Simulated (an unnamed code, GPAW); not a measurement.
## CsS3Br (model structure): second-harmonic generation and kin

Wanted: χ(2) of CsS3Br (model structure) below and across the gap. The structure is a model built here, which may or may not match a known phase. It was built so: All Cl replaced by Br and O replaced by S in the R3m structure of CsClO3. The cell is first relaxed with the unnamed code.

Calculated with GPAW 26.7.0; DFT, revPBE, plane-wave PAW (GPAW data sets), scalar-relativistic, independent-particle second-harmonic generation.

## Step 1: Set-up

It takes space group R3m (No. 160, trigonal). The conventional cell has a = 7.859 Å, b = 7.859 Å, c = 10.097 Å, α = 90.00°, β = 90.00°, γ = 120.00°. Nearest to Cs lie 12 S at 3.94 to 4.36 Å and 4 Br at 4.70 to 4.73 Å. Br has 3 S at 1.82 Å and 4 Cs at 4.70 to 4.73 Å nearest. Nearest to S lie 1 Br at 1.82 Å and 4 Cs at 3.94 to 4.36 Å. All Cl replaced by Br and O replaced by S in the R3m structure of CsClO3. Farther neighbours and most contacts between anions are not listed.

## Step 2: Relaxation

The structure was built or cut out here, so it is relaxed before any spectrum is computed.

This step: DFT, revPBE, plane-wave PAW, default files, scalar-relativistic, relaxation (unnamed code).

File input.yaml:

```yaml
crystal:
  lattice:
    - [3.92938603, 2.26863208, 3.3658315]
    - [-3.92938603, 2.26863208, 3.3658315]
    - [0.0, -4.53726416, 3.3658315]
  atoms:
    - { symbol: Cs, position: [0.0, 0.0, 0.0] }
    - { symbol: Br, position: [0.4652, 0.4652, 0.4652] }
    - { symbol: S, position: [0.1505, 0.5216, 0.5216] }
    - { symbol: S, position: [0.5216, 0.5216, 0.1505] }
    - { symbol: S, position: [0.5216, 0.1505, 0.5216] }
kpoints:
  mp_grid: { grid: [4, 4, 4] }
scf:
  occupations: { method: fermi_dirac, width: 0.05 }
hamiltonian:
  xc: revpbe
output:
  forces: true
  stress: true
  write_density: true
  write_potential: true
  elf: true
  volumetric_format: npy
relax:
  f_tol: 0.02
  max_steps: 50
  cell: {}
```

Launch:

```
$ dft run input.yaml --threads 1 --pin off --max-ram 4096MiB --backend cpu --events-out ev --progress --plain --runs-dir out
```

Numbers of over 12 decimals in the logs are rounded to 6 here.

The program printed:

```text
Engine: dft, aarch64-unknown-linux-gnu
Pseudopotentials: kind: paw
Pseudopotential: Cs, paw, valence charge 9, recommended cutoff 420 eV (normal), Cs.paw
Pseudopotential: Br, paw, valence charge 7, recommended cutoff 420 eV (normal), Br.paw
Pseudopotential: S, paw, valence charge 6, recommended cutoff 420 eV (normal), S.paw
Functional definition: revPBE
  parameter kappa = 1.245
[...]
cell:  # Å, volume = 218.7293 Å³
    - [3.702739, 2.137778, 4.605429]
    - [-3.702739, 2.137778, 4.605429]
    - [4.8374831098639696e-17, -4.275555, 4.605429]
  atoms:
    - { symbol: Cs, position: [-0.018791, -0.018791, -0.018791] }
    - { symbol: Br, position: [0.457629, 0.457629, 0.457629] }
    - { symbol: S, position: [0.079199, 0.570432, 0.570432] }
    - { symbol: S, position: [0.570432, 0.570432, 0.079199] }
    - { symbol: S, position: [0.570432, 0.079199, 0.570432] }
[key lines of the parts left out:]
SCF converged after 6 iterations
Free energy (F): -11178.097376 eV
Fermi energy:    1.314544 eV
P = ⅓ Tr σ = -0.0045 GPa (-0.045 kbar)
```

It took 86 s on 1 thread of Arm Neoverse V2, shared host; peak memory 0.41 GiB.

The steps of the relaxation:

| step | energy less that of the first step (eV) | largest force component (eV/Å) | pressure (GPa) | volume (Å³) |
| --- | --- | --- | --- | --- |
| 1 | 0.0000 | 13.6713 | 22.14 | 180.02 |
| 2 | -5.2381 | 2.2372 | 4.44 | 185.77 |
| 3 | -5.6044 | 1.6656 | 2.06 | 195.73 |
| 4 | -5.7529 | 0.7023 | 0.79 | 202.97 |
| 5 | -5.8162 | 0.0958 | -0.06 | 207.21 |
| 6 | -5.8383 | 0.1441 | -0.20 | 206.59 |
| 7 | -5.8535 | 0.0458 | -0.02 | 203.19 |
| 8 | -5.8567 | 0.0370 | -0.02 | 203.88 |
| 9 | -5.8680 | 0.0491 | 0.05 | 204.99 |
| 10 | -5.8742 | 0.0508 | 0.10 | 205.18 |
| 11 | -5.8768 | 0.0344 | 0.06 | 205.16 |
| 12 | -5.8771 | 0.0397 | 0.03 | 205.28 |
| 13 | -5.8772 | 0.0164 | -0.03 | 205.59 |
| 14* | -5.8961 | 0.0186 | 0.09 | 205.59 |
| 15 | -5.9076 | 0.0261 | 0.15 | 207.94 |
| 16 | -5.9162 | 0.0454 | 0.08 | 214.00 |
| 17 | -5.9181 | 0.0262 | 0.02 | 218.73 |
| 18 | -5.9184 | 0.0120 | -0.01 | 218.73 |
| 19* | -5.9193 | 0.0123 | 0.00 | 218.73 |

Relaxation steps marked * repeat the geometry before them on a plane-wave basis chosen anew for their cell, so energy and pressure can jump there.

Forces are held to the 6 operations that the run works with; a distortion that breaks them can't arise in this run.

| cell as run | before | after | change |
| --- | --- | --- | --- |
| a (Å) | 5.649 | 6.284 | +11.2 % |
| b (Å) | 5.649 | 6.284 | +11.2 % |
| c (Å) | 5.649 | 6.284 | +11.2 % |
| α (°) | 88.14 | 72.20 | -18.1 % |
| β (°) | 88.14 | 72.20 | -18.1 % |
| γ (°) | 88.14 | 72.20 | -18.1 % |
| volume (Å³/atom) | 36.00 | 43.75 | +21.5 % |

The atoms that moved most (Å, as changes of fractional coordinates times the final cell):

| atom | dx | dy | dz | length |
| --- | --- | --- | --- | --- |
| S3 | -0.445 | -0.257 | 0.121 | 0.528 |
| S5 | 0.445 | -0.257 | 0.121 | 0.528 |
| S4 | 0.000 | 0.514 | 0.121 | 0.528 |
| Cs1 | 0.000 | 0.000 | -0.260 | 0.260 |
| Br2 | 0.000 | 0.000 | -0.105 | 0.105 |

The relaxed structure:

```cif
data_structure
_symmetry_space_group_name_H-M 'P 1'
_symmetry_Int_Tables_number 1
_cell_length_a 6.2841
_cell_length_b 6.2841
_cell_length_c 6.2841
_cell_angle_alpha 72.203
_cell_angle_beta 72.203
_cell_angle_gamma 72.203
_cell_volume 218.73
loop_
_atom_site_label
_atom_site_type_symbol
_atom_site_fract_x
_atom_site_fract_y
_atom_site_fract_z
_atom_site_occupancy
Cs1 Cs 0.98121 0.98121 0.98121 1
Br2 Br 0.45763 0.45763 0.45763 1
S3 S 0.07920 0.57043 0.57043 1
S4 S 0.57043 0.57043 0.07920 1
S5 S 0.57043 0.07920 0.57043 1
```

The relaxation ends with a largest force component of 0.012 eV/Å and a pressure of 0.00 GPa.

## Step 3: Ground state

The self-consistent density comes first; it also tells whether there is a gap, which decides the occupations and the need for a Drude term.

This step: DFT, revPBE, plane-wave PAW (GPAW data sets), scalar-relativistic, ground state (GPAW 26.7.0).

File gs.py:

```python
from ase import Atoms
from ase.dft.bandgap import bandgap
from gpaw import GPAW, PW, FermiDirac

atoms = Atoms(['Cs', 'Br', 'S', 'S', 'S'],
              cell=[[3.70273929, 2.13777752, 4.60542857],
                    [-3.70273929, 2.13777752, 4.60542857],
                    [0.00000000, -4.27555505, 4.60542857]],
              scaled_positions=[[0.98120889, 0.98120889, 0.98120889],
                                [0.45762890, 0.45762890, 0.45762890],
                                [0.07919909, 0.57043156, 0.57043156],
                                [0.57043156, 0.57043156, 0.07919909],
                                [0.57043156, 0.07919909, 0.57043156]],
              pbc=[True, True, True])
atoms.calc = GPAW(mode=PW(400), xc='revPBE', kpts={'size': (4, 4, 4), 'gamma': True},
                  occupations=FermiDirac(0.05), maxiter=150, txt='gs.txt')
print('energy (eV)', atoms.get_potential_energy())
print('Fermi level (eV)', atoms.calc.get_fermi_level())
print('valence electrons', atoms.calc.get_number_of_electrons())
print('gap (eV)', bandgap(atoms.calc, output=None)[0])
print('direct gap (eV)', bandgap(atoms.calc, direct=True, output=None)[0])
atoms.calc.write('gs.gpw')
```

Launch:

```
$ OMP_NUM_THREADS=1 python gs.py
```

The program printed:

```text
__  _  _
 | _ |_)|_||  |
 |__||  | ||/\| - 26.7.0

Versions:
  Python: 3.12.14
  ASE:    3.29.0
  Numpy:  2.5.5
  Scipy:  1.18.1
  Libxc:  7.0.0

Input parameters:
  mode=PW(ecut=400.0),
  kpts=MonkhorstPack(size=(4, 4, 4), gamma=True),
  maxiter=150,
  occupations=Occupations(name='fermi-dirac', width=0.05, fixmagmom=False),
  xc=XC(name='revPBE')

Diagonalizing LCAO Hamiltonian
Converting LCAO to pw mode

[...]
|          9 |        -4.994 |     2.000 |
|         10 |        -4.679 |     2.000 |
[...]
|         19 |         3.114 |     0.000 |
|         20 |         4.811 |     0.000 |

Gap: 0.448 eV
Transition (v -> c):
  (s=0, k=23, n=16, [0.50, 0.50, 0.50]) -> (s=0, k=23, n=17, [0.50, 0.50, 0.50])
No difference between direct/indirect transitions

--- standard output ---
energy (eV) -12.593303
Fermi level (eV) 0.830469
valence electrons 34.0
gap (eV) 0.447904
direct gap (eV) 0.447904
[key lines of the parts left out:]
Converged in 9 steps
Free energy:     -12.593541
dipole moment: (0.000000, -0.000034, 48.413983)  # |e|*Ang
```

This step gave:

```
energy                 : -12.59 eV
Fermi energy           : 0.8305 eV
gap on the k-mesh      : 0.4479 eV
direct gap on the mesh : 0.4479 eV
electrons              : 34
```

There is a gap, 0.45 eV on this mesh (points off the mesh can give less).

## Step 4: Momentum matrix elements

First the matrix elements, on the mesh without point-group folding.

This step: DFT, revPBE, plane-wave PAW (GPAW data sets), scalar-relativistic, bands at fixed density, momentum matrix elements (GPAW 26.7.0).

File nlo.py:

```python
from ase.dft.bandgap import bandgap
from gpaw import GPAW, FermiDirac
from gpaw.nlopt.matrixel import make_nlodata

calc = GPAW('gs.gpw').fixed_density(kpts={'size': (4, 4, 4), 'gamma': True}, nbands=42, convergence={'bands': 36},
                                    occupations=FermiDirac(0.001), symmetry={'point_group': False, 'time_reversal': True}, txt='nlo.txt')
print('gap (eV)', bandgap(calc, output=None)[0])
print('direct gap (eV)', bandgap(calc, direct=True, output=None)[0])
print('top band over the Fermi level (eV)', min(calc.get_eigenvalues(kpt=k)[35] for k in range(len(calc.get_ibz_k_points()))) - calc.get_fermi_level())
calc.write('nlo.gpw', mode='all')
make_nlodata('nlo.gpw', ni=0, nf=36).write('mml.npz')
```

Launch:

```
$ OMP_NUM_THREADS=1 python nlo.py
```

The program printed:

```text
Diagonalizing LCAO Hamiltonian
Converting LCAO to pw mode
convergence criteria:
- Maximum integral of absolute [eigenst]ate change: 4e-08 eV^2 / valence electron
maximum number of iterations: 150

SCF iterations
|iter     |      energy | eigst |  dens |
|iter:   1||             | +2.74 |       |
|iter:   2||             | +1.43 |       |
|iter:   3||             | +0.54 |       |
[...]
|iter:  14||             | -6.71 |       |
|iter:  15||             | -7.21 |       |
|iter:  16||             | -7.59c|       |
SCF steps: 16
  __  _  _
 | _ |_)|_||  |
[...]
Versions:
  Python: 3.12.14
  ASE:    3.29.0
  Numpy:  2.5.5
  Scipy:  1.18.1
  Libxc:  7.0.0

Input parameters:
  mode=PW(ecut=400.0),
  convergence={'bands': 36},
  gpts=array([30, 30, 30]),
  kpts=MonkhorstPack(size=(4, 4, 4), gamma=True),
  maxiter=150,
  nbands=42,
  occupations=Occupations(name='fermi-dirac', width=0.001, fixmagmom=False),
  parallel={},
  symmetry=Symmetry(point_group=False),
  xc=XC(name='revPBE')

--- standard output ---
gap (eV) 0.447904
direct gap (eV) 0.447904
top band over the Fermi level (eV) 9.849541
Calculating momentum matrix elements for spin channel 0.
```

## Step 5: Second-harmonic generation

χ(2) couples two photons to one and vanishes in a crystal with a centre of inversion.

This step: DFT, revPBE, plane-wave PAW (GPAW data sets), scalar-relativistic, independent-particle second-harmonic generation (GPAW 26.7.0).

File shg.py:

```python
import numpy as np
from gpaw.mpi import world
from gpaw.nlopt.basic import NLOData
from gpaw.nlopt.shg import get_shg

nlodata = NLOData.load('mml.npz', comm=world)
w = np.linspace(0.05, 6, 121)
for pol in ['xxy', 'xxz', 'zxx', 'zzz']:
    x = get_shg(nlodata, freqs=w, eta=0.1, pol=pol, eshift=0, gauge='lg', out_name=f'shg_{pol}.npy')
    np.savetxt(f'shg_{pol}.txt', np.c_[w, x[1].real * 1e12, x[1].imag * 1e12], fmt='%.5g', header='eV, Re and Im chi(2) in pm/V')
```

Launch:

```
$ OMP_NUM_THREADS=1 python shg.py
```

The program printed:

```text

--- standard output ---
Calculating SHG spectrum (in 1 cores).
Calculation in the lg gauge for element xxy.

Calculating SHG spectrum (in 1 cores).
Calculation in the lg gauge for element xxz.

Calculating SHG spectrum (in 1 cores).
Calculation in the lg gauge for element zxx.

Calculating SHG spectrum (in 1 cores).
Calculation in the lg gauge for element zzz.
```

This step gave:

* largest chi(2) component at low energy: 266.7 pm/V
* largest chi(2) at a resonance: 546.5 pm/V

Sum at mesh points, not converged in k. |χ(2)(−2ω;ω,ω)| against pump photon energy:

```
pump photon energy (eV)  xxy (pm/V)  xxz (pm/V)  zxx (pm/V)  zzz (pm/V)
                   0.25         162         344        79.0        44.0
                   0.50         301         516         106        77.3
                   0.75         129         302        62.7         134
                   1.00         227         140         211        73.5
                   1.25         234        86.7         122        64.7
                   1.50         298        94.6         121        72.1
                   1.75         116        43.1        48.6        15.3
                   2.00         158        17.9        45.9        10.9
                   2.25         134        11.1        54.7        14.1
                   2.50         233        12.4        77.7        9.75
                   2.75         141        20.7        47.3        3.06
                   3.00        50.6        25.0        8.29        21.4
                   3.25        57.5        12.8        31.0        33.0
                   3.50        49.8        6.79        53.3        43.3
                   3.75        35.6        10.8        98.3        47.5
                   4.00        51.3        11.2         207        33.5
                   4.25        44.7        14.3         140        20.7
                   4.50        36.8        11.4        59.0        17.2
                   4.75        30.8        8.25        40.3        6.28
                   5.00        21.9        5.31        14.2        13.6
                   5.25        13.0        8.82        8.30        22.2
                   5.50        6.20        9.58        30.4        20.8
                   5.75        4.35        3.49        48.6        18.3
                   6.00        6.97        6.55        42.0        12.9
```

## Step 6: Scissors in SHG of 1 eV

The gap is opened by hand; the transitions move up and the static response falls.

File shg.py:

```python
import numpy as np
from gpaw.mpi import world
from gpaw.nlopt.basic import NLOData
from gpaw.nlopt.shg import get_shg

nlodata = NLOData.load('mml.npz', comm=world)
w = np.linspace(0.05, 6, 121)
for pol in ['xxy', 'xxz']:
    x = get_shg(nlodata, freqs=w, eta=0.1, pol=pol, eshift=1, gauge='lg', out_name=f'shg_{pol}.npy')
    np.savetxt(f'shg_{pol}.txt', np.c_[w, x[1].real * 1e12, x[1].imag * 1e12], fmt='%.5g', header='eV, Re and Im chi(2) in pm/V')
```

Launch:

```
$ OMP_NUM_THREADS=1 python shg.py
```

The program printed:

```text

--- standard output ---
Calculating SHG spectrum (in 1 cores).
Calculation in the lg gauge for element xxy.

Calculating SHG spectrum (in 1 cores).
Calculation in the lg gauge for element xxz.
```

Read-outs, printed or worked out from the files:

- largest chi(2) component at low energy: 70.14 pm/V
- largest chi(2) at a resonance: 271.1 pm/V

Sum at mesh points, not converged in k. |χ(2)(−2ω;ω,ω)| against pump photon energy:

```
pump photon energy (eV)  xxy (pm/V)  xxz (pm/V)
                    0.2        58.5        72.9
                    0.4        63.4        83.5
                    0.6        74.0         109
                    0.8        97.6         182
                    1.0         169         262
                    1.2        91.9         174
                    1.4         101         127
                    1.6         126         109
                    1.8         131        90.7
                    2.0         131        48.8
                    2.2         155        32.4
                    2.4         169        29.2
                    2.6         125        36.1
                    2.8        97.6        12.9
                    3.0        59.8        7.71
                    3.2        68.9        13.6
                    3.4         142        15.1
                    3.6         204        18.3
                    3.8         125        15.4
                    4.0        74.7        11.5
                    4.2        71.6        16.5
                    4.4        54.3        34.8
                    4.6        29.4        8.78
                    4.8        67.7        11.8
                    5.0        73.8        17.8
                    5.2        59.6        9.55
                    5.4        32.8        4.36
                    5.6        26.7        1.44
                    5.8        17.2        5.99
                    6.0        7.87        7.35
```

The low-energy χ(2) xxz goes from 267 to 70.1 pm/V.

## Step 7: Outcome

```json
{"largest chi(2) component at low energy (second-harmonic generation, xxz)": "267 pm/V", "largest chi(2) component at low energy (scissors in SHG of 1 eV, xxz)": "70.1 pm/V"}
```

χ(2) at low energy, read on the largest component that both runs hold, moves in “scissors in SHG of 1 eV” (-74 %). The largest component at low energy is 267 pm/V; the highest resonance of the components run reaches 547 pm/V on the program's fine grid, a height that hangs on mesh and broadening. Heights and fine structure depend on the k-mesh and the broadening typed. These are independent-particle sums without local fields or excitons; the scissors shift is typed, and χ(2) falls as the gap grows. Far below the gap xxz and zxx should agree (Kleinman symmetry); they don't here, so these values are doubtful. Spin-orbit coupling is left out although heavy atoms are present. Second-order sums converge slowly in k, and this mesh is coarse, so single components can be off by a large factor. Besides steps told in other documents, this task had 1 run with a known fault of program or setting; those not told in a step above aren't shown.

[Machine, clock and banner lines and Python warnings are left out of the logs.]

[Logs are printed without paths, hosts, clocks, repeated set-up lines and the standing remarks that a program may print on its own settings, such as how far it seeks lower states.]

[Hosts, paths, dates, database ids (printed as entryN), source tags and the programs' standing remarks are cut or masked in the printed files.]
